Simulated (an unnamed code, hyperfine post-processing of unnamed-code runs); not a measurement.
# Reading the 7Li spectrum of Rb2LiFeF6

Calculated values: DFT, PBEsol+U, plane-wave PAW, default files (PAW set soft_2), collinear spin, scalar-relativistic (unnamed code), contact and point-dipole shifts scaled to 330 K with Θ = 0 K (a pure Curie law); spin-only moments, above the ordering temperature.

```cif
data_structure
_symmetry_space_group_name_H-M 'P 1'
_symmetry_Int_Tables_number 1
_cell_length_a 10.1794
_cell_length_b 10.1794
_cell_length_c 10.1794
_cell_angle_alpha 33.574
_cell_angle_beta 33.574
_cell_angle_gamma 33.574
_cell_volume 287.35
loop_
_atom_site_label
_atom_site_type_symbol
_atom_site_fract_x
_atom_site_fract_y
_atom_site_fract_z
_atom_site_occupancy
Rb1 Rb 0.87249 0.87249 0.87249 1
Rb2 Rb 0.12751 0.12751 0.12751 1
Rb3 Rb 0.71696 0.71696 0.71696 1
Rb4 Rb 0.28304 0.28304 0.28304 1
Fe5 Fe 0.50000 0.50000 0.50000 1
Fe6 Fe 0.00000 0.00000 0.00000 1
F7 F 0.80291 0.80291 0.27844 1
F8 F 0.27844 0.80291 0.80291 1
F9 F 0.80291 0.27844 0.80291 1
F10 F 0.72156 0.19709 0.19709 1
F11 F 0.19709 0.19709 0.72156 1
F12 F 0.19709 0.72156 0.19709 1
F13 F 0.39082 0.39082 0.84235 1
F14 F 0.84235 0.39082 0.39082 1
F15 F 0.39082 0.84235 0.39082 1
F16 F 0.15765 0.60918 0.60918 1
F17 F 0.60918 0.60918 0.15765 1
F18 F 0.60918 0.15765 0.60918 1
Li19 Li 0.59643 0.59643 0.59643 1
Li20 Li 0.40357 0.40357 0.40357 1
```

7Li MAS at 9.4 T (155.6 MHz), 20 kHz, 330 K; contact and dipolar shift alone, no orbital or quadrupolar part; lines under 1.5 % of the strongest are left out. NMR lines, with heights relative to the strongest:

```tsv
position (ppm)	intensity
-279.3	3.2
-150.7	10
-22.1	37
106.4	91
235.0	100
363.6	69
492.2	45
620.7	19
749.3	30
877.9	44
1006.5	31
1135.0	22
1263.6	28
1392.2	28
1520.7	19
1649.3	32
1777.9	15
1906.5	21
2035.0	23
2163.6	26
2292.2	22
2420.8	14
2549.3	7.9
2677.9	3.7
```

Q: Find the isotropic shifts among the lines and assign them to the Li sites.

Sidebands are spaced by 129 ppm (the spinning rate over the resonance of 155.6 MHz). An isotropic line need not be the tallest: it is the area-weighted centre of its own family of sidebands, and the one that stays put when the rate is changed. Isotropic shifts: 878 ppm for atom 19 and the 1 atom equivalent to it (4 Fe through links of 84° (3) and 173° (3)), reduced anisotropy 1717 ppm.

Run time: 55 s on 4 threads of Arm Neoverse V1, shared host (unnamed code, SCF and fields at the nuclei, PBEsol+U, spin-polarised, Rb2LiFeF6, 20 atoms, k-mesh 5×5×5, cutoff 420 eV).

[Logs are printed without paths, hosts, clocks, repeated set-up lines and the standing remarks that a program may print on its own settings, such as how far it seeks lower states.]

[Hosts, paths, dates, database ids (printed as entryN), source tags and the programs' standing remarks are cut or masked in the printed files.]
